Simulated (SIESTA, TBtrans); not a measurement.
# Green-function transport: point contact of two Cu(111) tips, apexes (Cu and Cu) 2.92 Å apart as built, 3 x 3 cell (relaxed at zero bias, lead layers held)

The experiment to be met: in break junctions of the monovalent metals, Cu among them, the last plateau before tunnelling lies close to 1 G0 and is taken as a one-atom contact (Quantum properties of atomic-sized conductors (review, 2002), arXiv cond-mat/0208239). Aim: how much does the transmission of point contact of two Cu(111) tips, apexes (Cu and Cu) 2.92 Å apart as built, 3 x 3 cell (relaxed at zero bias, lead layers held) hang on the level of theory, and what does each level cost? The current runs along the third cell vector; the first and last atoms are layers of the leads.

Main program and level: SIESTA 5.4.2 and TBtrans 5.4.2; PBE, numerical atomic orbitals (SZP), PseudoDojo norm-conserving files converted to PSML; other levels are named step by step, in the first sound run; inputs show where later runs differ.

This is a report of a sequence of runs, with most program output left out.

In doubt: a PseudoDojo file used here is known to give poor structures and forces, which bears on pressures, cells, forces and phonons.

### Step 1. Starting point

The cell holds 71 atoms: 71 Cu. Cell: a = 7.722 Å, b = 7.722 Å, c = 23.725 Å, α = 90.0°, β = 90.0°, γ = 60.0°. Regions: left electrode layer, 27 atoms (27 Cu); scattering region, 17 atoms (17 Cu); right electrode layer, 27 atoms (27 Cu). The structure's axis is c.

### Step 2. Relaxation with the leads held

The cell was put together by a script, and a conductance hangs on how the channel binds, so the channel relaxes first, in a cell of fixed length. The input lists the atoms that are held; the electrode layers are among them, since they must match the electrode run.

The input, RELAX.fdf:

```
SystemLabel RELAX
NumberOfAtoms 71
NumberOfSpecies 1
%block ChemicalSpeciesLabel
  1 29 Cu
%endblock ChemicalSpeciesLabel
LatticeConstant 1.0 Ang
%block LatticeVectors
  7.721606 0.000000 0.000000
  3.860803 6.687107 0.000000
  0.000000 0.000000 23.725394
%endblock LatticeVectors
AtomicCoordinatesFormat Ang
%block AtomicCoordinatesAndAtomicSpecies
  0.000000 0.000000 1.050777 1
  1.286934 2.229036 1.050777 1
  2.573869 4.458071 1.050777 1
  2.573869 0.000000 1.050777 1
  3.860803 2.229036 1.050777 1
  5.147737 4.458071 1.050777 1
  5.147737 0.000000 1.050777 1
  6.434672 2.229036 1.050777 1
  7.721606 4.458071 1.050777 1
  1.286934 0.743012 3.152332 1
  2.573869 2.972048 3.152332 1
  3.860803 5.201083 3.152332 1
  3.860803 0.743012 3.152332 1
  5.147737 2.972048 3.152332 1
  6.434672 5.201083 3.152332 1
  6.434672 0.743012 3.152332 1
  7.721606 2.972048 3.152332 1
  9.008540 5.201083 3.152332 1
  2.573869 1.486024 5.253887 1
  3.860803 3.715059 5.253887 1
  5.147737 5.944095 5.253887 1
  5.147737 1.486024 5.253887 1
  6.434672 3.715059 5.253887 1
  7.721606 5.944095 5.253887 1
  7.721606 1.486024 5.253887 1
  9.008540 3.715059 5.253887 1
  10.295475 5.944095 5.253887 1
  5.147737 4.458071 7.355442 1
  3.860803 2.229036 7.355442 1
  6.434672 2.229036 7.355442 1
  5.147737 2.972048 9.351920 1
  5.147737 2.972048 12.271920 1
  5.147737 4.458071 14.268397 1
  3.860803 2.229036 14.268397 1
  6.434672 2.229036 14.268397 1
  2.573869 1.486024 16.369952 1
  3.860803 3.715059 16.369952 1
  5.147737 5.944095 16.369952 1
  5.147737 1.486024 16.369952 1
  6.434672 3.715059 16.369952 1
  7.721606 5.944095 16.369952 1
  7.721606 1.486024 16.369952 1
  9.008540 3.715059 16.369952 1
  10.295475 5.944095 16.369952 1
  0.000000 0.000000 18.471507 1
  1.286934 2.229036 18.471507 1
  2.573869 4.458071 18.471507 1
  2.573869 0.000000 18.471507 1
  3.860803 2.229036 18.471507 1
  5.147737 4.458071 18.471507 1
  5.147737 0.000000 18.471507 1
  6.434672 2.229036 18.471507 1
  7.721606 4.458071 18.471507 1
  1.286934 0.743012 20.573062 1
  2.573869 2.972048 20.573062 1
  3.860803 5.201083 20.573062 1
  3.860803 0.743012 20.573062 1
  5.147737 2.972048 20.573062 1
  6.434672 5.201083 20.573062 1
  6.434672 0.743012 20.573062 1
  7.721606 2.972048 20.573062 1
  9.008540 5.201083 20.573062 1
  2.573869 1.486024 22.674617 1
  3.860803 3.715059 22.674617 1
  5.147737 5.944095 22.674617 1
  5.147737 1.486024 22.674617 1
  6.434672 3.715059 22.674617 1
  7.721606 5.944095 22.674617 1
  7.721606 1.486024 22.674617 1
  9.008540 3.715059 22.674617 1
  10.295475 5.944095 22.674617 1
%endblock AtomicCoordinatesAndAtomicSpecies
XC.Functional GGA
XC.Authors PBE
PAO.BasisSize SZP
PAO.EnergyShift 0.01 Ry
PAO.SplitNorm 0.15
Mesh.Cutoff 200 Ry
ElectronicTemperature 1000 K
Spin non-polarized
MaxSCFIterations 70
SCF.MustConverge true
SCF.DM.Tolerance 0.001
SCF.H.Tolerance 0.01 eV
SCF.Mixer.Method Pulay
SCF.Mixer.Weight 0.05
SCF.Mixer.History 10
WriteMullikenPop 1
%block kgrid.MonkhorstPack
  2 0 0 0.0
  0 2 0 0.0
  0 0 1 0.0
%endblock kgrid.MonkhorstPack
MD.TypeOfRun Broyden
MD.Steps 30
MD.MaxForceTol 0.06 eV/Ang
MD.MaxDispl 0.15 Ang
Geometry.Must.Converge false
WriteForces true
WriteMDXmol true
%block Geometry.Constraints
  atom [1 -- 27]
  atom [36 -- 71]
%endblock Geometry.Constraints
```

The run is started by

```sh
OMP_NUM_THREADS=1 mpirun -n 8 siesta RELAX.fdf > relax.out
```

It took 29 min on 8 MPI ranks of Arm Neoverse N1, shared host; peak memory 1.7 GiB.

Step by step:

```
step  energy less that of the first step (eV)
   1                                   0.0000
   3                                  -0.4937
   5                                   5.3376
   8                                   3.2524
  10                                   0.0401
  12                                  -0.7255
  14                                  -0.7616
  17                                  -0.8842
  19                                  -0.9255
  21                                  -0.9170
```

The atoms that moved most (Å):

| atom | dx | dy | dz | length |
| --- | --- | --- | --- | --- |
| Cu31 | 0.002 | 0.001 | -0.283 | 0.283 |
| Cu32 | 0.002 | 0.001 | 0.278 | 0.278 |
| Cu29 | 0.052 | 0.030 | -0.205 | 0.213 |
| Cu30 | -0.051 | 0.030 | -0.205 | 0.213 |
| Cu28 | 0.000 | -0.059 | -0.205 | 0.213 |
| Cu34 | 0.054 | 0.031 | 0.201 | 0.210 |
| Cu35 | -0.053 | 0.031 | 0.201 | 0.210 |
| Cu33 | 0.000 | -0.061 | 0.201 | 0.210 |

Numbers from this step:

```yaml
free_energy: -366197.3406 eV
fermi_energy: -1.854 eV
orbitals: 923
largest_force_component_on_a_free_atom: 0.04657 eV/Å
geometry_steps: 22
```

The path lists 10 of the run's 22 geometries, picked evenly, with step numbers rebuilt afterwards that can be off by one. From the first geometry to the last the energy changes by -0.926 eV.

### Step 3. Bulk run of the lead

This step: PBE, numerical atomic orbitals (SZP), PseudoDojo norm-conserving files converted to PSML; periodic bulk run (SIESTA 5.4.2).

System of this step: principal layer of the lead. The cell holds 27 atoms: 27 Cu. Cell: a = 7.722 Å, b = 7.722 Å, c = 6.305 Å, α = 90.0°, β = 90.0°, γ = 60.0°. The structure's axis is c.

The half-infinite leads enter through self-energies, which come from the Hamiltonian of one bulk principal layer. This run also gives the lead's Fermi level, to which the junction is matched.

The input, ELEC.fdf:

```
SystemLabel ELEC
NumberOfAtoms 27
NumberOfSpecies 1
%block ChemicalSpeciesLabel
  1 29 Cu
%endblock ChemicalSpeciesLabel
LatticeConstant 1.0 Ang
%block LatticeVectors
  7.721606 0.000000 0.000000
  3.860803 6.687107 0.000000
  0.000000 0.000000 6.304665
%endblock LatticeVectors
AtomicCoordinatesFormat Ang
%block AtomicCoordinatesAndAtomicSpecies
  0.000000 0.000000 1.050777 1
  1.286934 2.229036 1.050777 1
  2.573869 4.458071 1.050777 1
  2.573869 0.000000 1.050777 1
  3.860803 2.229036 1.050777 1
  5.147737 4.458071 1.050777 1
  5.147737 0.000000 1.050777 1
  6.434672 2.229036 1.050777 1
  7.721606 4.458071 1.050777 1
  1.286934 0.743012 3.152332 1
  2.573869 2.972048 3.152332 1
  3.860803 5.201083 3.152332 1
  3.860803 0.743012 3.152332 1
  5.147737 2.972048 3.152332 1
  6.434672 5.201083 3.152332 1
  6.434672 0.743012 3.152332 1
  7.721606 2.972048 3.152332 1
  9.008540 5.201083 3.152332 1
  2.573869 1.486024 5.253887 1
  3.860803 3.715059 5.253887 1
  5.147737 5.944095 5.253887 1
  5.147737 1.486024 5.253887 1
  6.434672 3.715059 5.253887 1
  7.721606 5.944095 5.253887 1
  7.721606 1.486024 5.253887 1
  9.008540 3.715059 5.253887 1
  10.295475 5.944095 5.253887 1
%endblock AtomicCoordinatesAndAtomicSpecies
XC.Functional GGA
XC.Authors PBE
PAO.BasisSize SZP
PAO.EnergyShift 0.01 Ry
PAO.SplitNorm 0.15
Mesh.Cutoff 250 Ry
ElectronicTemperature 300 K
Spin non-polarized
MaxSCFIterations 200
SCF.MustConverge true
SCF.DM.Tolerance 0.0001
SCF.H.Tolerance 0.001 eV
SCF.Mixer.Method Pulay
SCF.Mixer.Weight 0.05
SCF.Mixer.History 10
WriteMullikenPop 1
%block kgrid.MonkhorstPack
  3 0 0 0.0
  0 3 0 0.0
  0 0 16 0.0
%endblock kgrid.MonkhorstPack
Diag.ParallelOverK true
TS.HS.Save true
TS.DE.Save true
```

The run is started by

```sh
OMP_NUM_THREADS=1 mpirun -n 8 siesta ELEC.fdf > periodic.lead.out
```

The job ended after 48 s (8 MPI ranks; peak memory 1.5 GiB).

This step gave:

```
free energy                                    : -139267.0298 eV
Fermi energy                                   : -1.028 eV
orbitals                                       : 351
largest coupling past the next principal layer : 0 eV
```

SIESTA lists orbital radii in bohr. The longest on the lead's atoms, 6.29 bohr, is 3.33 Å, so two such orbitals overlap up to 6.66 Å; the nearest atoms of layers two apart are 8.54 Å apart. The projectors of the pseudopotentials let the Hamiltonian reach a little farther than the overlap.

A principal layer may touch only the next one. The stored Hamiltonian has no element past the next layer.

### Step 4. Self-consistent junction, 0 V, case PBE, SZP, periodic

This step: PBE, numerical atomic orbitals (SZP), PseudoDojo norm-conserving files converted to PSML; periodic run of the junction (SIESTA 5.4.2).

System of this step: point contact of two Cu(111) tips, apexes (Cu and Cu) 2.92 Å apart as built, 3 x 3 cell as built, then relaxed. The cell holds 71 atoms: 71 Cu. Its edges and angles: a = 7.722 Å, b = 7.722 Å, c = 23.725 Å, α = 90.0°, β = 90.0°, γ = 60.0°. Regions: left electrode layer, 27 atoms (27 Cu); scattering region, 17 atoms (17 Cu); right electrode layer, 27 atoms (27 Cu). The structure's axis is c.

The junction runs as a periodic cell, and its Hamiltonian is saved for the transmission.

The input, DEV.fdf:

```
SystemLabel DEV
NumberOfAtoms 71
NumberOfSpecies 1
%block ChemicalSpeciesLabel
  1 29 Cu
%endblock ChemicalSpeciesLabel
LatticeConstant 1.0 Ang
%block LatticeVectors
  7.721606 0.000000 0.000000
  3.860803 6.687107 0.000000
  0.000000 0.000000 23.725394
%endblock LatticeVectors
AtomicCoordinatesFormat Ang
%block AtomicCoordinatesAndAtomicSpecies
  0.000000 0.000000 1.050777 1
  1.286934 2.229036 1.050777 1
  2.573869 4.458071 1.050777 1
  2.573869 0.000000 1.050777 1
  3.860803 2.229036 1.050777 1
  5.147737 4.458071 1.050777 1
  5.147737 0.000000 1.050777 1
  6.434672 2.229036 1.050777 1
  7.721606 4.458071 1.050777 1
  1.286934 0.743012 3.152332 1
  2.573869 2.972048 3.152332 1
  3.860803 5.201083 3.152332 1
  3.860803 0.743012 3.152332 1
  5.147737 2.972048 3.152332 1
  6.434672 5.201083 3.152332 1
  6.434672 0.743012 3.152332 1
  7.721606 2.972048 3.152332 1
  9.008540 5.201083 3.152332 1
  2.573869 1.486024 5.253887 1
  3.860803 3.715059 5.253887 1
  5.147737 5.944095 5.253887 1
  5.147737 1.486024 5.253887 1
  6.434672 3.715059 5.253887 1
  7.721606 5.944095 5.253887 1
  7.721606 1.486024 5.253887 1
  9.008540 3.715059 5.253887 1
  10.295475 5.944095 5.253887 1
  5.147765 4.398750 7.150693 1
  3.912599 2.258941 7.150822 1
  6.383312 2.258720 7.150692 1
  5.149360 2.972985 9.069066 1
  5.149763 2.973218 12.550308 1
  5.148079 4.397202 14.468977 1
  3.914359 2.259957 14.469116 1
  6.382128 2.259765 14.468978 1
  2.573869 1.486024 16.369952 1
  3.860803 3.715059 16.369952 1
  5.147737 5.944095 16.369952 1
  5.147737 1.486024 16.369952 1
  6.434672 3.715059 16.369952 1
  7.721606 5.944095 16.369952 1
  7.721606 1.486024 16.369952 1
  9.008540 3.715059 16.369952 1
  10.295475 5.944095 16.369952 1
  0.000000 0.000000 18.471507 1
  1.286934 2.229036 18.471507 1
  2.573869 4.458071 18.471507 1
  2.573869 0.000000 18.471507 1
  3.860803 2.229036 18.471507 1
  5.147737 4.458071 18.471507 1
  5.147737 0.000000 18.471507 1
  6.434672 2.229036 18.471507 1
  7.721606 4.458071 18.471507 1
  1.286934 0.743012 20.573062 1
  2.573869 2.972048 20.573062 1
  3.860803 5.201083 20.573062 1
  3.860803 0.743012 20.573062 1
  5.147737 2.972048 20.573062 1
  6.434672 5.201083 20.573062 1
  6.434672 0.743012 20.573062 1
  7.721606 2.972048 20.573062 1
  9.008540 5.201083 20.573062 1
  2.573869 1.486024 22.674617 1
  3.860803 3.715059 22.674617 1
  5.147737 5.944095 22.674617 1
  5.147737 1.486024 22.674617 1
  6.434672 3.715059 22.674617 1
  7.721606 5.944095 22.674617 1
  7.721606 1.486024 22.674617 1
  9.008540 3.715059 22.674617 1
  10.295475 5.944095 22.674617 1
%endblock AtomicCoordinatesAndAtomicSpecies
XC.Functional GGA
XC.Authors PBE
PAO.BasisSize SZP
PAO.EnergyShift 0.01 Ry
PAO.SplitNorm 0.15
Mesh.Cutoff 250 Ry
ElectronicTemperature 300 K
Spin non-polarized
MaxSCFIterations 200
SCF.MustConverge true
SCF.DM.Tolerance 0.0001
SCF.H.Tolerance 0.001 eV
SCF.Mixer.Method Pulay
SCF.Mixer.Weight 0.05
SCF.Mixer.History 10
WriteMullikenPop 1
%block kgrid.MonkhorstPack
  3 0 0 0.0
  0 3 0 0.0
  0 0 1 0.0
%endblock kgrid.MonkhorstPack
%block TS.Elecs
  Left
  Right
%endblock TS.Elecs
%block TS.Elec.Left
  HS ELEC.TSHS
  chemical-potential Left
  semi-inf-direction -A3
  electrode-position 1
  bulk false
  Eta 0.0001 eV
  Out-of-core true
  tbt.Out-of-core false
%endblock TS.Elec.Left
%block TS.Elec.Right
  HS ELEC.TSHS
  chemical-potential Right
  semi-inf-direction +A3
  electrode-position end -1
  bulk false
  Eta 0.0001 eV
  Out-of-core true
  tbt.Out-of-core false
%endblock TS.Elec.Right
%block TS.ChemPots
  Left
  Right
%endblock TS.ChemPots
%block TS.ChemPot.Left
  mu V/2
  contour.eq
    begin
      C-Left
      T-Left
    end
%endblock TS.ChemPot.Left
%block TS.Contour.C-Left
  part circle
  from -130.0 eV + V/2 to -10 kT + V/2
  points 40
  method g-legendre
%endblock TS.Contour.C-Left
%block TS.Contour.T-Left
  part tail
  from prev to inf
  points 10
  method g-fermi
%endblock TS.Contour.T-Left
%block TS.ChemPot.Right
  mu -V/2
  contour.eq
    begin
      C-Right
      T-Right
    end
%endblock TS.ChemPot.Right
%block TS.Contour.C-Right
  part circle
  from -130.0 eV - V/2 to -10 kT - V/2
  points 40
  method g-legendre
%endblock TS.Contour.C-Right
%block TS.Contour.T-Right
  part tail
  from prev to inf
  points 10
  method g-fermi
%endblock TS.Contour.T-Right
TS.Elecs.Neglect.Principal true
TS.Contours.Eq.Pole 2.5 eV
%block TS.Contours.nEq
  neq
%endblock TS.Contours.nEq
%block TS.Contour.nEq.neq
  part line
  from -|V|/2 - 5 kT to |V|/2 + 5 kT
  delta 0.02 eV
  method mid-rule
%endblock TS.Contour.nEq.neq
SaveElectrostaticPotential true
DM.UseSaveDM true
SolutionMethod diagon
TS.HS.Save true
```

The run is started by

```sh
OMP_NUM_THREADS=1 mpirun -n 8 siesta DEV.fdf > periodic.scf0.out
```

It took 3.4 min on 8 MPI ranks; peak memory 1.7 GiB.

This step gave:

| Quantity | Value |
| --- | --- |
| free energy | -366200.0849 eV |
| Fermi energy | -1.828 eV |
| orbitals | 923 |

This run is periodic; the leads' self-energies come in only at the next step. The largest force on an atom between the electrode layers is 0.88 eV/Å; atoms there that the relaxation held count too.

### Step 5. T(E) at 0 V, case PBE, SZP, periodic

This step: PBE, numerical atomic orbitals (SZP), PseudoDojo norm-conserving files converted to PSML; Hamiltonian of the periodic cell between leads' self-energies (TBtrans 5.4.2).

T(E) comes from the Green function of the saved Hamiltonian with both leads attached, energy by energy.

The input, TBT.fdf:

```
TS.Voltage 0 eV
TBT.HS DEV.TSHS
%block TBT.k
  4 0 0 0.0
  0 4 0 0.0
  0 0 1 0.0
%endblock TBT.k
%block TBT.Contour.line
  from -0.62 eV to 0.62 eV
  delta 0.04 eV
  method mid-rule
%endblock TBT.Contour.line
TBT.T.Bulk true
TBT.DOS.Gf true
TBT.T.Eig 5
TBT.Elecs.Eta 0.0001 eV
%include DEV.fdf
```

The run is started by

```sh
OMP_NUM_THREADS=1 mpirun -n 8 tbtrans TBT.fdf > periodic.tbt0.out
```

It took 4.8 min on 8 MPI ranks; peak memory 0.82 GiB.

Numbers from this step:

```
transmission at the Fermi level : 0.5468
open channels of the lead       : 7.310
conductance                     : 0.5677 G₀
```

One spin. Transmission against energy, zero at the Fermi level:

```csv
energy (eV),transmission
-0.600,0.391
-0.560,0.421
-0.520,0.471
-0.480,0.487
-0.440,0.487
-0.400,0.502
-0.360,0.525
-0.320,0.554
-0.280,0.589
-0.240,0.629
-0.200,0.673
-0.160,0.692
-0.120,0.676
-0.080,0.713
-0.040,0.606
0.000,0.547
0.040,0.525
0.080,0.520
0.120,0.522
0.160,0.528
0.200,0.537
0.240,0.546
0.280,0.556
0.320,0.567
0.360,0.578
0.400,0.589
0.440,0.600
0.480,0.612
0.520,0.624
0.560,0.636
0.600,0.648
```

At the mean Fermi level; k in fractions of b1, b2. Transmission by k:

```csv
k1,k2,weight,t
-0.25,-2.85e-17,0.125,0.4365
0,0,0.0625,0.1387
0.5,5.70e-17,0.0625,0.6757
-0.25,0.25,0.125,0.6609
0,0.25,0.125,0.4365
0.25,0.25,0.125,0.4361
0.5,0.25,0.125,0.6609
-0.25,0.5,0.125,0.6609
0,0.5,0.0625,0.6757
0.5,0.5,0.0625,0.6758
```

One spin. Table of open channels of the lead by energy, zero at the Fermi level:

```
energy (eV)  open channels of the lead
     -0.600                       6.56
     -0.560                       6.56
     -0.520                       6.56
     -0.480                       6.56
     -0.440                       7.31
     -0.400                       7.67
     -0.360                       7.68
     -0.320                       7.68
     -0.280                       7.68
     -0.240                       7.68
     -0.200                       7.68
     -0.160                       7.68
     -0.120                       7.31
     -0.080                       7.31
     -0.040                       7.31
      0.000                       7.31
      0.040                       7.31
      0.080                       7.31
      0.120                       7.31
      0.160                       7.31
      0.200                       7.31
      0.240                       7.31
      0.280                       7.31
      0.320                       7.31
      0.360                       7.31
      0.400                       7.31
      0.440                       7.31
      0.480                       7.31
      0.520                       7.31
      0.560                       7.31
      0.600                       7.31
```

The eigenchannel transmission by energy, zero at the Fermi level:

```csv
energy (eV),channel 1,channel 2,channel 3
-0.600,0.390,8.4e-4,4.7e-4
-0.560,0.419,8.9e-4,5.0e-4
-0.520,0.469,9.5e-4,5.3e-4
-0.480,0.485,0.00101,5.7e-4
-0.440,0.486,0.00107,6.1e-4
-0.400,0.500,0.00115,6.6e-4
-0.360,0.523,0.00123,7.1e-4
-0.320,0.552,0.00132,7.7e-4
-0.280,0.587,0.00143,8.3e-4
-0.240,0.626,0.00155,9.1e-4
-0.200,0.671,0.00168,9.9e-4
-0.160,0.689,0.00188,0.00109
-0.120,0.673,0.00152,0.00113
-0.080,0.710,0.00164,9.6e-4
-0.040,0.603,0.00178,9.5e-4
0.000,0.544,0.00192,0.00101
0.040,0.522,0.00208,0.00109
0.080,0.517,0.00225,0.00120
0.120,0.519,0.00243,0.00132
0.160,0.524,0.00262,0.00145
0.200,0.532,0.00283,0.00161
0.240,0.541,0.00304,0.00178
0.280,0.551,0.00328,0.00196
0.320,0.561,0.00352,0.00217
0.360,0.571,0.00377,0.00240
0.400,0.582,0.00406,0.00263
0.440,0.593,0.00437,0.00287
0.480,0.604,0.00470,0.00311
0.520,0.615,0.00509,0.00333
0.560,0.626,0.00555,0.00351
0.600,0.638,0.00606,0.00366
```

The conductance is 0.568 G0. At the Fermi level one eigenchannel carries it, with T = 0.54 (means over the transverse mesh). By hand: With G0 = 2e²/h = 77.48 µS, G = 0.568 × 77.48 µS = 44.0 µS, a resistance of 22.7 kΩ a cell.

### Step 6. Self-consistent junction, 0 V, case basis SZ

This step: PBE, numerical atomic orbitals (SZ), PseudoDojo norm-conserving files converted to PSML; periodic run of the junction (SIESTA 5.4.2).

Changed here: basis SZ. A smaller basis is cheaper as a rule and a larger one more complete; the conductance shows what that is worth. The electrode was run again at this level first.

DEV.fdf: that of step 4 with these lines changed.

```diff
@@ -88,3 +88,3 @@
 XC.Authors PBE
-PAO.BasisSize SZP
+PAO.BasisSize SZ
 PAO.EnergyShift 0.01 Ry
```

The run is started by

```sh
OMP_NUM_THREADS=1 mpirun -n 8 siesta DEV.fdf > sz.scf0.out
```

Elapsed: 70 s, on 8 MPI ranks; peak memory 1.5 GiB.

(Continued in part 2 of 2.)

[Logs are printed without paths, hosts, clocks, repeated set-up lines and the standing remarks that a program may print on its own settings, such as how far it seeks lower states.]

[Hosts, paths, dates, database ids (printed as entryN), source tags and the programs' standing remarks are cut or masked in the printed files.]
